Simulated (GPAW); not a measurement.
# A GW run on FeS2 (Marcasite) in GPAW, with inputs changed

A base run on FeS2 (Marcasite), then changed inputs.

Calculated with GPAW 26.7.0; LDA and many-body steps on it, plane waves.

The database entry behind the starting cell differs from later determinations by our own check (an axis about 0.6 % short against later determinations), so it need not match the best structure at ambient conditions.

## Step 1: The starting structure

The structure is orthorhombic, space group Pnnm (No. 58). The conventional cell has a = 4.440 Å, b = 5.390 Å, c = 3.370 Å, α = 90.00°, β = 90.00°, γ = 90.00°. Fe has 6 S at 2.21 to 2.24 Å nearest. Nearest to S lie 3 Fe at 2.21 to 2.24 Å and 1 S at 2.25 Å. Farther neighbours and most contacts between anions are not listed.

Structure file:

```
Fe S
1.0
     4.44000    0.00000    0.00000
     0.00000    5.39000    0.00000
     0.00000    0.00000    3.37000
Fe S
2 4
Direct
  0.00000 0.00000 0.00000
  0.50000 0.50000 0.50000
  0.20300 0.37500 0.00000
  0.29700 0.87500 0.50000
  0.79700 0.62500 0.00000
  0.70300 0.12500 0.50000
```

The cell and positions come from the Crystallography Open Database and are kept as given unless a step says otherwise.

## Step 2: Base

This step: GPAW 26.7.0; G0W0 on LDA, plane waves, PAW.

Now the one-shot GW correction: screening in the RPA, then the self-energy of the levels asked for.

File run.py:

```python
import json
import numpy as np
from gpaw.mpi import world
from gpaw.response.g0w0 import G0W0

gw = G0W0('full.gpw',
    filename='gw',
    kpts=[0, 8, 10, 13],
    bands=(18, 22),
    ecut=48,
    nbands=60,
    integrate_gamma='WS',
    ppa=True)
gw.calculate()
res = {mode: {k: v for k, v in r.items() if k != 'sigma_eskwn'}
       for mode, r in gw.all_results.items()}

if world.rank == 0:
    with open('result.json', 'w') as f:
        json.dump(res, f, default=lambda x: x.tolist())
```

On the command line:

```console
> mpirun -n 8 gpaw python run.py
```

Numbers of over 12 decimals in the logs are rounded to 6 here.

Log:

```text
Using integrator: PointIntegrator
FrequencyGridDescriptor(from 0.000+0.000j to 0.000+27.211j eV, 2 points)
Nonperiodic BCs:  [False False False]
Using integrator: PointIntegrator
FrequencyGridDescriptor(from 0.000+0.000j to 0.000+27.211j eV, 2 points)
Nonperiodic BCs:  [False False False]
  ___  _ _ _
 |   || | | |
 | | || | | |
 |__ ||_____|
 |___|

BZ k-points: Symmetries present (total): 4

  [... matrices ...]
64 k-points: 4 x 4 x 4 Monkhorst-Pack grid + [1/8,1/8,1/8]
30 k-points in the irreducible part of the Brillouin zone
       k-points in crystal coordinates                weights
   0:     0.00000000    0.00000000    0.00000000          1/64
   1:     0.00000000    0.00000000    0.25000000          2/64
   2:     0.00000000    0.00000000    0.50000000          1/64
   3:     0.00000000    0.25000000    0.00000000          2/64
   4:     0.00000000    0.25000000    0.25000000          4/64
   5:     0.00000000    0.25000000    0.50000000          2/64
   6:     0.00000000    0.50000000    0.00000000          1/64
   7:     0.00000000    0.50000000    0.25000000          2/64
   8:     0.00000000    0.50000000    0.50000000          1/64
   9:     0.25000000   -0.25000000    0.00000000          2/64
          ...
  29:     0.50000000    0.50000000    0.50000000          1/64

Distributing spins, k-points and bands (1 x 4 x 4) over 8 processes
Number of blocks: 1

Quasi particle states:
k-points (IBZ indices): [0, 8, 10, 13]
Band range: (18, 22)
  [... matrices ...]
Computational parameters:
Plane wave cut-off: 48 eV
Number of bands: 60
Coulomb cutoff: None
Broadening: 0.1 eV

fxc modes: GW
Kernel: RPA
Using Godby-Needs plasmon-pole approximation:
  Fitting energy: i*E0, E0 = 1.000 Hartree
Summing all q:

Calculating screened Coulomb potential
No Coulomb truncation
FrequencyGridDescriptor(from 0.000+0.000j to 0.000+27.211j eV, 2 points)
Removing empty qpoint cache files...

Calculating chi0 body with:
    Ground state adapter containing:
    Number of spins: 1
    Number of kpoints: 64
    Number of irreducible kpoints: 30
    Number of completely occupied states: 20
    Number of partially occupied states: 20
    Occupied states memory: 5.2734375 M / cpu

    Linear response parametrization:
    q_c: [0.0, 0.0, 0.0]
    Number of frequency points: 2
    Planewave cutoff: 48.0
    Number of bands: 60
    Number of planewaves: 57
    Broadening (eta): 1e-06
    comm.size: 8
    kncomm.size: 8
    blockcomm.size: 1

    Memory estimate of potentially large arrays:
        chi0_wGG: 0.099152 M / cpu
Integrating chi0 body.

Symmetries of q_c:
    Direct symmetries (Uq -> q): 4
    Indirect symmetries (TUq -> q): 0
In total 4 allowed symmetries.

  [... matrices ...]
30 groups of equivalent kpoints. 53.125% reduction.

Integral kind: response function
Integrating chi0 head and wings.

Symmetries of q_c:
    Direct symmetries (Uq -> q): 4
    Indirect symmetries (TUq -> q): 0
In total 4 allowed symmetries.

  [... matrices ...]
30 groups of equivalent kpoints. 53.125% reduction.

Integral kind: response function wings

Calculating chi0 body with:
    Ground state adapter containing:
    Number of spins: 1
    Number of kpoints: 64
    Number of irreducible kpoints: 30
    Number of completely occupied states: 20
    Number of partially occupied states: 20
    Occupied states memory: 5.2734375 M / cpu

    Linear response parametrization:
[... the further q-points ...]

Results:
f:      Occupation numbers
eps:     KS-eigenvalues [eV]
vxc:     KS vxc [eV]
exx:     Exact exchange [eV]
sigma:   Self-energies [eV]
dsigma:  Self-energy derivatives
Z:       Renormalization factors
qp:      QP-energies [eV]

k-point 0 (0): (0.000, 0.000, 0.000)                GW
band       f     eps     vxc     exx   sigma  dsigma       Z      qp
                                                                   GW
  18   1.000   8.589 -29.479 -33.436   5.389  -0.428   0.700   9.592
  19   1.000   8.831 -28.649 -30.392   3.404  -0.397   0.716  10.020
  20   0.000  10.541 -16.007 -11.995  -2.489  -0.255   0.797  11.755
  21   0.000  10.759 -30.646 -25.942  -2.562  -0.392   0.718  12.298

k-point 1 (8): (0.000, 0.500, 0.500)                GW
band       f     eps     vxc     exx   sigma  dsigma       Z      qp
                                                                   GW
  18   1.000   9.027 -30.259 -35.750   6.685  -0.441   0.694   9.855
  19   1.000   9.027 -30.259 -35.750   6.685  -0.441   0.694   9.855
[...]
k-point 2 (10): (0.250, -0.250, 0.250)                GW
band       f     eps     vxc     exx   sigma  dsigma       Z      qp
                                                                   GW
[...]
k-point 3 (13): (0.250, 0.000, 0.250)                GW
band       f     eps     vxc     exx   sigma  dsigma       Z      qp
                                                                   GW
[...]
19   1.000   9.379 -28.454 -32.736   5.471  -0.399   0.715  10.229
  20   0.000  10.618 -27.311 -20.843  -4.076  -0.365   0.733  12.371
  21   0.000  10.994 -27.384 -21.845  -3.364  -0.362   0.734  12.591
```

Elapsed: 51 s, on 8 MPI ranks of AMD EPYC 7B13 (Zen 3), shared host; peak memory 3.3 GiB.

Numbers from this step:

| Property | Result |
| --- | --- |
| G0W0 gap on the mesh | 1.527 eV |
| least direct G0W0 gap on the computed points | 1.736 eV |
| Z at the valence top | 0.7147 |
| Z at the conduction bottom | 0.7969 |
| starting gap on the mesh | 0.7619 eV |
| k of the valence top | 0.25, 0, 0.25 |
| k of the conduction bottom | 0, 0, 0 |

The gap on the mesh goes from 0.76 eV to 1.53 eV, a correction of +0.76 eV.

## Step 3: Fit frequency of the plasmon pole

Edit run.py of step 2 so:

```diff
@@ -9,6 +9,7 @@
     bands=(18, 22),
-    ecut=48,
-    nbands=60,
+    ecut=64,
+    nbands=93,
     integrate_gamma='WS',
-    ppa=True)
+    ppa=True,
+    E0=15.0)
 gw.calculate()
```

On the command line:

```console
> mpirun -n 8 gpaw python run.py
```

Log:

```text
Using integrator: PointIntegrator
FrequencyGridDescriptor(from 0.000+0.000j to 0.000+15.000j eV, 2 points)
Nonperiodic BCs:  [False False False]
Using integrator: PointIntegrator
FrequencyGridDescriptor(from 0.000+0.000j to 0.000+15.000j eV, 2 points)
Nonperiodic BCs:  [False False False]
  ___  _ _ _
 |   || | | |
 | | || | | |
 |__ ||_____|
 |___|

BZ k-points: Symmetries present (total): 4

  [... matrices ...]
64 k-points: 4 x 4 x 4 Monkhorst-Pack grid + [1/8,1/8,1/8]
30 k-points in the irreducible part of the Brillouin zone
       k-points in crystal coordinates                weights
   0:     0.00000000    0.00000000    0.00000000          1/64
   1:     0.00000000    0.00000000    0.25000000          2/64
   2:     0.00000000    0.00000000    0.50000000          1/64
[...]
9:     0.25000000   -0.25000000    0.00000000          2/64
          ...
  29:     0.50000000    0.50000000    0.50000000          1/64

Distributing spins, k-points and bands (1 x 4 x 4) over 8 processes
Number of blocks: 1

Quasi particle states:
k-points (IBZ indices): [0, 8, 10, 13]
Band range: (18, 22)
  [... matrices ...]
Computational parameters:
Plane wave cut-off: 64 eV
Number of bands: 93
Coulomb cutoff: None
Broadening: 0.1 eV

fxc modes: GW
Kernel: RPA
Using Godby-Needs plasmon-pole approximation:
  Fitting energy: i*E0, E0 = 0.551 Hartree
Summing all q:

Calculating screened Coulomb potential
No Coulomb truncation
FrequencyGridDescriptor(from 0.000+0.000j to 0.000+15.000j eV, 2 points)
Removing empty qpoint cache files...

Calculating chi0 body with:
    Ground state adapter containing:
    Number of spins: 1
    Number of kpoints: 64
    Number of irreducible kpoints: 30
    Number of completely occupied states: 20
[...]
30 groups of equivalent kpoints. 53.125% reduction.

Integral kind: response function
Integrating chi0 head and wings.

Symmetries of q_c:
    Direct symmetries (Uq -> q): 4
    Indirect symmetries (TUq -> q): 0
In total 4 allowed symmetries.

  [... matrices ...]
30 groups of equivalent kpoints. 53.125% reduction.

Integral kind: response function wings

Calculating chi0 body with:
    Ground state adapter containing:
    Number of spins: 1
    Number of kpoints: 64
    Number of irreducible kpoints: 30
    Number of completely occupied states: 20
    Number of partially occupied states: 20
    Occupied states memory: 5.2734375 M / cpu

    Linear response parametrization:
[... the further q-points ...]

Results:
f:      Occupation numbers
eps:     KS-eigenvalues [eV]
vxc:     KS vxc [eV]
exx:     Exact exchange [eV]
sigma:   Self-energies [eV]
dsigma:  Self-energy derivatives
Z:       Renormalization factors
qp:      QP-energies [eV]

k-point 0 (0): (0.000, 0.000, 0.000)                GW
band       f     eps     vxc     exx   sigma  dsigma       Z      qp
                                                                   GW
  18   1.000   8.589 -29.479 -33.436   5.166  -0.468   0.681   9.413
  19   1.000   8.831 -28.649 -30.392   3.092  -0.434   0.697   9.772
  20   0.000  10.541 -16.007 -11.995  -2.911  -0.284   0.779  11.399
[...]
k-point 1 (8): (0.000, 0.500, 0.500)                GW
band       f     eps     vxc     exx   sigma  dsigma       Z      qp
                                                                   GW
[...]
k-point 2 (10): (0.250, -0.250, 0.250)                GW
band       f     eps     vxc     exx   sigma  dsigma       Z      qp
                                                                   GW
[...]
k-point 3 (13): (0.250, 0.000, 0.250)                GW
band       f     eps     vxc     exx   sigma  dsigma       Z      qp
                                                                   GW
[...]
20   0.000  10.618 -27.311 -20.843  -4.558  -0.399   0.715  11.983
  21   0.000  10.994 -27.384 -21.845  -3.818  -0.402   0.713  12.223
```

The job ended after 78 s (8 MPI ranks; peak memory 3.3 GiB).

This step gave:

```
G0W0 gap on the mesh                         : 1.337 eV
least direct G0W0 gap on the computed points : 1.628 eV
Z at the valence top                         : 0.6962
Z at the conduction bottom                   : 0.7791
starting gap on the mesh                     : 0.7619 eV
k of the valence top                         : 0.25, 0, 0.25
k of the conduction bottom                   : 0, 0, 0
```

Against G0W0 in GPAW (4×4×4 mesh, 60 bands, screening to 48 eV, Godby-Needs plasmon pole), the gap moves by −0.189 eV.

## Step 4: Correction for sheets without truncation

Edit run.py of step 3 so:

```diff
@@ -11,5 +11,5 @@
     nbands=93,
-    integrate_gamma='WS',
+    integrate_gamma='sphere',
     ppa=True,
-    E0=15.0)
+    q0_correction=True)
 gw.calculate()
```

On the command line:

```console
> mpirun -n 8 gpaw python run.py
```

Log:

```text
Using integrator: PointIntegrator
FrequencyGridDescriptor(from 0.000+0.000j to 0.000+27.211j eV, 2 points)
Nonperiodic BCs:  [False False False]
Using integrator: PointIntegrator
FrequencyGridDescriptor(from 0.000+0.000j to 0.000+27.211j eV, 2 points)
Nonperiodic BCs:  [False False False]

--- the script ended with ---
AssertionError
```

Wall time 14 s (8 MPI ranks); peak memory 1.3 GiB.

The run stopped with an error after 14 s.

The fault put into this input: correction for sheets without truncation.

## Step 5: The runs together

Times are wall times on 8 MPI ranks of AMD EPYC 7B13 (Zen 3), shared host, good to a factor of about two.

```
                              run   mesh  bands  screening cutoff (eV)  DFT gap (eV)  gap on the mesh (eV)  direct (eV)  time
                             base  4×4×4     60                     48         0.762                 1.527        1.736  51 s
fit frequency of the plasmon pole  4×4×4     93                     64         0.762                 1.337        1.628  78 s
```

## Step 6: Results

| Property | Result |
| --- | --- |
| base | 1.527 eV |
| fit frequency of the plasmon pole | 1.337 eV |
| known limits | not at the basis limit; no spin polarisation; d states lean on the start; coarse k mesh |

Fit frequency of the plasmon pole: −0.189 eV against base (keys changed: ecut_chi, nbands and E0; the shift is their joint effect). Bands and cutoff are finite, so the gap is not at the basis limit. The miss can reach some tenths of an eV and take either sign; the mesh is an error of its own. These stock PAW sets were not made for GW. A denser mesh or path gives a starting gap of 0.71 eV: the GW mesh misses a band edge, so its gaps are not the fundamental one. The 4×4×4 mesh is coarse for this cell, which bears on the long-range parts of exchange and screening. The runs have no spin polarisation. For a closed low-spin shell that is the natural state; where a d or f shell is open it is a constraint, and the gap is then not the crystal's own. With d states at the gap, one-shot GW leans hard on its start.

[Paths, hosts, dates, memory and timing lines, banners, echoed tables and standing remarks are left out of the program output.]

[Logs are printed without paths, hosts, clocks, repeated set-up lines and the standing remarks that a program may print on its own settings, such as how far it seeks lower states.]

[Runs of the session that timed out or met a known fault of the program may be left out.]

[Hosts, paths, dates, database ids (printed as entryN), source tags and the programs' standing remarks are cut or masked in the printed files.]
